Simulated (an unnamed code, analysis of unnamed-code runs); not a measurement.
# MgB2C2 (Pnnm): the host for defect calculations, part 2 of 3

Aim: the runs on the perfect crystal MgB2C2 (Pnnm) that a defect calculation needs first.

unnamed code; plane-wave PAW DFT, PBEsol; single point of the host's primitive cell on a dense mesh; PAW set soft_1 (the session's first sound run).

So far: Set-up; Primitive cell on a dense mesh; Self-consistent run.

## (4) Defect free supercell relaxed from its symmetric sites

This cell, the one that will hold the defects, is built from the relaxed host. Its coarser k-points can move the atoms a little, so it is relaxed from the symmetric sites, as the reference for the test of stability.

This step: plane-wave PAW DFT, PBEsol; relaxation of the defect-free supercell from its symmetric sites; PAW set soft_1 (unnamed code).

Input file pristine.symmetric/input.yaml:

```yaml
crystal:
  lattice:
    - [4.6171364732, 7.1705446614, 0.0]
    - [-4.6171364732, 7.1705446614, 0.0]
    - [0.0, 0.0, 8.2977687449]
  atoms:
    - { symbol: Mg, position: [0.0, 0.5, 0.1666666667] }
    - { symbol: Mg, position: [0.5, 0.0, 0.1666666667] }
    - { symbol: Mg, position: [0.0, 0.0, 0.0] }
    - { symbol: Mg, position: [0.5, 0.5, 0.0] }
    - { symbol: B, position: [0.3068682055, 0.4227310259, 0.1666666667] }
    - { symbol: B, position: [0.8068682055, 0.9227310259, 0.1666666667] }
    - { symbol: B, position: [0.1931317945, 0.0772689741, 0.1666666667] }
    - { symbol: B, position: [0.6931317945, 0.5772689741, 0.1666666667] }
    - { symbol: B, position: [0.4227310259, 0.8068682055, 0.0] }
    - { symbol: B, position: [0.9227310259, 0.3068682055, 0.0] }
    - { symbol: B, position: [0.0772689741, 0.6931317945, 0.0] }
    - { symbol: B, position: [0.5772689741, 0.1931317945, 0.0] }
    - { symbol: C, position: [0.0025650007, 0.2182505928, 0.1666666667] }
    - { symbol: C, position: [0.5025650007, 0.7182505928, 0.1666666667] }
    - { symbol: C, position: [0.4974349993, 0.2817494072, 0.1666666667] }
    - { symbol: C, position: [0.9974349993, 0.7817494072, 0.1666666667] }
    - { symbol: C, position: [0.2182505928, 0.5025650007, 0.0] }
    - { symbol: C, position: [0.7182505928, 0.0025650007, 0.0] }
    - { symbol: C, position: [0.2817494072, 0.9974349993, 0.0] }
    - { symbol: C, position: [0.7817494072, 0.4974349993, 0.0] }
    - { symbol: Mg, position: [0.0, 0.5, 0.5] }
    - { symbol: Mg, position: [0.5, 0.0, 0.5] }
    - { symbol: Mg, position: [0.0, 0.0, 0.3333333333] }
    - { symbol: Mg, position: [0.5, 0.5, 0.3333333333] }
    - { symbol: B, position: [0.3068682055, 0.4227310259, 0.5] }
    - { symbol: B, position: [0.8068682055, 0.9227310259, 0.5] }
    - { symbol: B, position: [0.1931317945, 0.0772689741, 0.5] }
    - { symbol: B, position: [0.6931317945, 0.5772689741, 0.5] }
    - { symbol: B, position: [0.4227310259, 0.8068682055, 0.3333333333] }
    - { symbol: B, position: [0.9227310259, 0.3068682055, 0.3333333333] }
    - { symbol: B, position: [0.0772689741, 0.6931317945, 0.3333333333] }
    - { symbol: B, position: [0.5772689741, 0.1931317945, 0.3333333333] }
    - { symbol: C, position: [0.0025650007, 0.2182505928, 0.5] }
    - { symbol: C, position: [0.5025650007, 0.7182505928, 0.5] }
    - { symbol: C, position: [0.4974349993, 0.2817494072, 0.5] }
    - { symbol: C, position: [0.9974349993, 0.7817494072, 0.5] }
    - { symbol: C, position: [0.2182505928, 0.5025650007, 0.3333333333] }
    - { symbol: C, position: [0.7182505928, 0.0025650007, 0.3333333333] }
    - { symbol: C, position: [0.2817494072, 0.9974349993, 0.3333333333] }
    - { symbol: C, position: [0.7817494072, 0.4974349993, 0.3333333333] }
    - { symbol: Mg, position: [0.0, 0.5, 0.8333333333] }
    - { symbol: Mg, position: [0.5, 0.0, 0.8333333333] }
    - { symbol: Mg, position: [0.0, 0.0, 0.6666666667] }
    - { symbol: Mg, position: [0.5, 0.5, 0.6666666667] }
    - { symbol: B, position: [0.3068682055, 0.4227310259, 0.8333333333] }
    - { symbol: B, position: [0.8068682055, 0.9227310259, 0.8333333333] }
    - { symbol: B, position: [0.1931317945, 0.0772689741, 0.8333333333] }
    - { symbol: B, position: [0.6931317945, 0.5772689741, 0.8333333333] }
    - { symbol: B, position: [0.4227310259, 0.8068682055, 0.6666666667] }
    - { symbol: B, position: [0.9227310259, 0.3068682055, 0.6666666667] }
    - { symbol: B, position: [0.0772689741, 0.6931317945, 0.6666666667] }
    - { symbol: B, position: [0.5772689741, 0.1931317945, 0.6666666667] }
    - { symbol: C, position: [0.0025650007, 0.2182505928, 0.8333333333] }
    - { symbol: C, position: [0.5025650007, 0.7182505928, 0.8333333333] }
    - { symbol: C, position: [0.4974349993, 0.2817494072, 0.8333333333] }
    - { symbol: C, position: [0.9974349993, 0.7817494072, 0.8333333333] }
    - { symbol: C, position: [0.2182505928, 0.5025650007, 0.6666666667] }
    - { symbol: C, position: [0.7182505928, 0.0025650007, 0.6666666667] }
    - { symbol: C, position: [0.2817494072, 0.9974349993, 0.6666666667] }
    - { symbol: C, position: [0.7817494072, 0.4974349993, 0.6666666667] }
basis:
  ecutwfc: 420
  xc_grid: 2
hamiltonian:
  xc: pbesol
  pseudopotentials: { kind: paw, paw: { folder: soft_1 }, xc_functional: pbe }
kpoints:
  mp_grid: { grid: [1, 1, 1] }
scf:
  occupations: { method: fermi_dirac, width: 0.01 }
  max_iter: 80
output:
  forces: true
relax:
  f_tol: 0.01
  max_steps: 60
  escape_saddle: false
checkpoint:
  write: "../pristine.symmetric.run"
  compress: false
  write_wavefunctions: false
  write_every: 100000
```

Run with:

```console
$ dft run input.yaml --threads 4 --pin off --max-ram 7536MiB --backend cpu --events-out ev --progress --plain --runs-dir out
```

Numbers of over 12 decimals in the logs are rounded to 6 here.

The log of the run:

```text
[... repeated set-up lines and file paths are left out, and long positions are rounded to six places ...]
[...]
Crystal: 60 atoms, lattice volume = 549.435 Å³
Basis set: ecut = 420 eV, 10723 PW (Γ), exchange–correlation on 120×120×120 points (8 copies of the dense FFT grid, shifted against one another)
Bands: 204, of which v1, the nominal top of the filled ones, is band 144 counted from 1 (143 counted from 0)
Symmetry: 48 space group operations
[...]
k-points: 1
[...]
SCF iter   1: F=—  HF=-32565.622484 eV  |F-HF|=—  |Δ(HF+E_count)|=         —  Δρ=1.08e-1  dr2=7.85e1  ethr=3.10e-3  ⟨swp⟩=7.0  Hψ=951  notcnv=0  defer=5
[...]
SCF iter   8: F=-32538.269795 eV  HF=-32538.269795 eV  |F-HF|=8.72e-8  |Δ(HF+E_count)|=   2.45e-6  Δρ=5.67e-6  dr2=1.58e-7  ethr=8.68e-10  ⟨swp⟩=4.0  Hψ=585  notcnv=0
SCF 1 converged in 8 iterations: F = -32538.269795 eV  dr2 = 1.58e-7
[...]
relax step   1: F+E_penalty+E_count = -32538.26979496 eV  Δ(F+E_penalty+E_count) = +0.000e0 eV  max|allowed force component| = 3.213e-1 eV/Å  Δτ_max = 0.0000 Å  (8 SCF iters, dr2 threshold 2.50e-6 eV, accepted)
[... the SCF cycles and remarks between the steps are left out from here to the last step ...]
relax step   2: F+E_penalty+E_count = -32538.32539702 eV  Δ(F+E_penalty+E_count) = -5.560e-2 eV  max|allowed force component| = 2.186e-1 eV/Å  Δτ_max = 0.0199 Å  (5 SCF iters, dr2 threshold 6.45e-6 eV, accepted)
relax step   3: F+E_penalty+E_count = -32538.34962332 eV  Δ(F+E_penalty+E_count) = -2.423e-2 eV  max|allowed force component| = 4.915e-2 eV/Å  Δτ_max = 0.0084 Å  (4 SCF iters, dr2 threshold 2.99e-6 eV, accepted)
relax step   4: F+E_penalty+E_count = -32538.35328528 eV  Δ(F+E_penalty+E_count) = -3.662e-3 eV  max|allowed force component| = 1.710e-2 eV/Å  Δτ_max = 0.0068 Å  (5 SCF iters, dr2 threshold 1.51e-7 eV, accepted)
SCF iter   1: F=—  HF=-32538.354796 eV  |F-HF|=—  |Δ(HF+E_count)|=         —  Δρ=1.02e-3  dr2=2.93e-3  ethr=9.11e-6  ⟨swp⟩=5.0  Hψ=370  notcnv=0  defer=54
[...]
SCF iter   5: F=-32538.353982 eV  HF=-32538.353982 eV  |F-HF|=4.40e-9  |Δ(HF+E_count)|=   5.20e-9  Δρ=1.94e-6  dr2=2.27e-8  ethr=3.47e-11  ⟨swp⟩=4.0  Hψ=587  notcnv=0
SCF 5 converged in 5 iterations: F = -32538.353982 eV  dr2 = 2.27e-8
relax step   5: F+E_penalty+E_count = -32538.35398248 eV  Δ(F+E_penalty+E_count) = -6.972e-4 eV  max|allowed force component| = 2.779e-3 eV/Å  Δτ_max = 0.0052 Å  (5 SCF iters, accepted)
SCF converged after 5 iterations
Free energy (F): -32538.353982 eV
[...]
Internal energy: -32538.353982 eV  (E = F + TS)
E sigma→0 (E₀):  -32538.353982 eV
Fermi energy:    8.849915 eV
[...]
--- Forces (eV/Å), atoms counted from 1 ---
  atom   1  Mg    -0.00000000     0.00000000     0.00000000
  atom   2  Mg    -0.00000000     0.00000000     0.00000000
  atom   3  Mg     0.00000000     0.00000000    -0.00000000
  atom   4  Mg    -0.00000000     0.00000000     0.00000000
  atom   5  B     -0.00009592    -0.00038167     0.00000000
  atom   6  B     -0.00009592    -0.00038167    -0.00000000
  atom   7  B      0.00009592     0.00038167    -0.00000000
  atom   8  B      0.00009592     0.00038167     0.00000000
  atom   9  B      0.00009592    -0.00038167     0.00000000
  atom  10  B      0.00009592    -0.00038167    -0.00000000
  atom  11  B     -0.00009592     0.00038167    -0.00000000
  atom  12  B     -0.00009592     0.00038167     0.00000000
  atom  13  C      0.00102743    -0.00277897     0.00000000
  atom  14  C      0.00102743    -0.00277897     0.00000000
  atom  15  C     -0.00102743     0.00277897     0.00000000
  atom  16  C     -0.00102743     0.00277897    -0.00000000
  atom  17  C     -0.00102743    -0.00277897     0.00000000
  atom  18  C     -0.00102743    -0.00277897    -0.00000000
  atom  19  C      0.00102743     0.00277897    -0.00000000
  atom  20  C      0.00102743     0.00277897     0.00000000
  atom  21  Mg    -0.00000000     0.00000000     0.00000000
  atom  22  Mg     0.00000000     0.00000000     0.00000000
  atom  23  Mg    -0.00000000     0.00000000     0.00000000
  atom  24  Mg    -0.00000000     0.00000000     0.00000000
  atom  25  B     -0.00009592    -0.00038167     0.00000000
  atom  26  B     -0.00009592    -0.00038167    -0.00000000
  atom  27  B      0.00009592     0.00038167    -0.00000000
  atom  28  B      0.00009592     0.00038167     0.00000000
  atom  29  B      0.00009592    -0.00038167     0.00000000
  atom  30  B      0.00009592    -0.00038167    -0.00000000
  atom  31  B     -0.00009592     0.00038167    -0.00000000
  atom  32  B     -0.00009592     0.00038167     0.00000000
  atom  33  C      0.00102743    -0.00277897     0.00000000
  atom  34  C      0.00102743    -0.00277897    -0.00000000
  atom  35  C     -0.00102743     0.00277897     0.00000000
  atom  36  C     -0.00102743     0.00277897     0.00000000
  atom  37  C     -0.00102743    -0.00277897     0.00000000
  atom  38  C     -0.00102743    -0.00277897     0.00000000
  atom  39  C      0.00102743     0.00277897     0.00000000
  atom  40  C      0.00102743     0.00277897     0.00000000
[...]
atom  49  B      0.00009592    -0.00038167     0.00000000
  atom  50  B      0.00009592    -0.00038167    -0.00000000
  atom  51  B     -0.00009592     0.00038167    -0.00000000
  atom  52  B     -0.00009592     0.00038167     0.00000000
  atom  53  C      0.00102743    -0.00277897    -0.00000000
  atom  54  C      0.00102743    -0.00277897    -0.00000000
  atom  55  C     -0.00102743     0.00277897     0.00000000
  atom  56  C     -0.00102743     0.00277897    -0.00000000
  atom  57  C     -0.00102743    -0.00277897     0.00000000
  atom  58  C     -0.00102743    -0.00277897    -0.00000000
  atom  59  C      0.00102743     0.00277897    -0.00000000
  atom  60  C      0.00102743     0.00277897     0.00000000
  max |Σ_I F_I| component: 3.90e-18 eV/Å
--- Relaxed structure (5 steps of the walk, 5 accepted, 0 SCFs on fresh bases) ---
  F+E_penalty+E_count = -32538.35398248 eV   max|allowed force component| = 2.779e-3 eV/Å
  atoms:
    - { symbol: Mg, position: [0.0, 0.5, 0.166667] }
    - { symbol: Mg, position: [0.5, 0.0, 0.166667] }
    - { symbol: Mg, position: [0, -1.8835733695893886e-19, 0] }
    - { symbol: Mg, position: [0.5, 0.5, 0] }
    - { symbol: B, position: [0.304190, 0.427238, 0.166667] }
    - { symbol: B, position: [0.804190, 0.927238, 0.166667] }
    - { symbol: B, position: [0.195810, 0.072762, 0.166667] }
    - { symbol: B, position: [0.695810, 0.572762, 0.166667] }
    - { symbol: B, position: [0.427238, 0.804190, 0] }
    - { symbol: B, position: [0.927238, 0.304190, 0] }
    - { symbol: B, position: [0.072762, 0.695810, 0] }
    - { symbol: B, position: [0.572762, 0.195810, 0] }
    - { symbol: C, position: [0.004413, 0.215947, 0.166667] }
    - { symbol: C, position: [0.504413, 0.715947, 0.166667] }
    - { symbol: C, position: [0.495587, 0.284053, 0.166667] }
    - { symbol: C, position: [0.995587, 0.784053, 0.166667] }
    - { symbol: C, position: [0.215947, 0.504413, 0] }
    - { symbol: C, position: [0.715947, 0.004413, 0] }
    - { symbol: C, position: [0.284053, 0.995587, 0] }
    - { symbol: C, position: [0.784053, 0.495587, 0] }
    - { symbol: Mg, position: [0.0, 0.5, 0.5] }
    - { symbol: Mg, position: [0.5, 0.0, 0.5] }
    - { symbol: Mg, position: [0, -1.8835733695893886e-19, 0.333333] }
    - { symbol: Mg, position: [0.5, 0.5, 0.333333] }
    - { symbol: B, position: [0.304190, 0.427238, 0.5] }
    - { symbol: B, position: [0.804190, 0.927238, 0.5] }
    - { symbol: B, position: [0.195810, 0.072762, 0.5] }
    - { symbol: B, position: [0.695810, 0.572762, 0.5] }
    - { symbol: B, position: [0.427238, 0.804190, 0.333333] }
    - { symbol: B, position: [0.927238, 0.304190, 0.333333] }
    - { symbol: B, position: [0.072762, 0.695810, 0.333333] }
    - { symbol: B, position: [0.572762, 0.195810, 0.333333] }
    - { symbol: C, position: [0.004413, 0.215947, 0.5] }
    - { symbol: C, position: [0.504413, 0.715947, 0.5] }
    - { symbol: C, position: [0.495587, 0.284053, 0.5] }
    - { symbol: C, position: [0.995587, 0.784053, 0.5] }
    - { symbol: C, position: [0.215947, 0.504413, 0.333333] }
    - { symbol: C, position: [0.715947, 0.004413, 0.333333] }
    - { symbol: C, position: [0.284053, 0.995587, 0.333333] }
    - { symbol: C, position: [0.784053, 0.495587, 0.333333] }
    - { symbol: Mg, position: [0.0, 0.5, 0.833333] }
    - { symbol: Mg, position: [0.5, 0.0, 0.833333] }
    - { symbol: Mg, position: [0, -1.8835733695893886e-19, 0.666667] }
    - { symbol: Mg, position: [0.5, 0.5, 0.666667] }
    - { symbol: B, position: [0.304190, 0.427238, 0.833333] }
    - { symbol: B, position: [0.804190, 0.927238, 0.833333] }
    - { symbol: B, position: [0.195810, 0.072762, 0.833333] }
    - { symbol: B, position: [0.695810, 0.572762, 0.833333] }
    - { symbol: B, position: [0.427238, 0.804190, 0.666667] }
    - { symbol: B, position: [0.927238, 0.304190, 0.666667] }
    - { symbol: B, position: [0.072762, 0.695810, 0.666667] }
    - { symbol: B, position: [0.572762, 0.195810, 0.666667] }
    - { symbol: C, position: [0.004413, 0.215947, 0.833333] }
    - { symbol: C, position: [0.504413, 0.715947, 0.833333] }
    - { symbol: C, position: [0.495587, 0.284053, 0.833333] }
    - { symbol: C, position: [0.995587, 0.784053, 0.833333] }
    - { symbol: C, position: [0.215947, 0.504413, 0.666667] }
    - { symbol: C, position: [0.715947, 0.004413, 0.666667] }
    - { symbol: C, position: [0.284053, 0.995587, 0.666667] }
    - { symbol: C, position: [0.784053, 0.495587, 0.666667] }
```

Elapsed: 10 s, on 4 threads of Arm Neoverse V1, shared host; peak memory 0.66 GiB.

The steps of the relaxation:

| step | energy less that of the first step (eV) | largest force component (eV/Å) |
| --- | --- | --- |
| 1 | 0.0000 | 0.3213 |
| 2 | -0.0556 | 0.2186 |
| 3 | -0.0798 | 0.0491 |
| 4 | -0.0835 | 0.0171 |
| 5 | -0.0842 | 0.0028 |

The run keeps the 48 symmetry operations that it works with, so distortions that break them were not tested.

The atoms that moved most (Å):

| atom | dx | dy | dz | length |
| --- | --- | --- | --- | --- |
| B8 | 0.033 | -0.013 | 0.000 | 0.036 |
| B6 | -0.033 | 0.013 | 0.000 | 0.036 |
| B26 | -0.033 | 0.013 | 0.000 | 0.036 |
| B28 | 0.033 | -0.013 | 0.000 | 0.036 |
| B48 | 0.033 | -0.013 | 0.000 | 0.036 |
| B46 | -0.033 | 0.013 | 0.000 | 0.036 |
| B7 | 0.033 | -0.013 | 0.000 | 0.036 |
| B27 | 0.033 | -0.013 | 0.000 | 0.036 |

The relaxation ends 1.4 meV an atom lower, with a largest force component of 0.0028 eV/Å.

[end of part 2 of 3]

[Logs are printed without paths, hosts, clocks, repeated set-up lines and the standing remarks that a program may print on its own settings, such as how far it seeks lower states.]

[Hosts, paths, dates, database ids (printed as entryN), source tags and the programs' standing remarks are cut or masked in the printed files.]

[Runs of the host that timed out are not shown.]

[For some hosts the program warned that the k-mesh of the response run may be too coarse for force constants and the static dielectric constant; such warnings are not always shown.]

[The program warned that the k-mesh of a response run behind this text may be too coarse: force constants, and the static dielectric constant and all else formed from them, are not shown converged.]
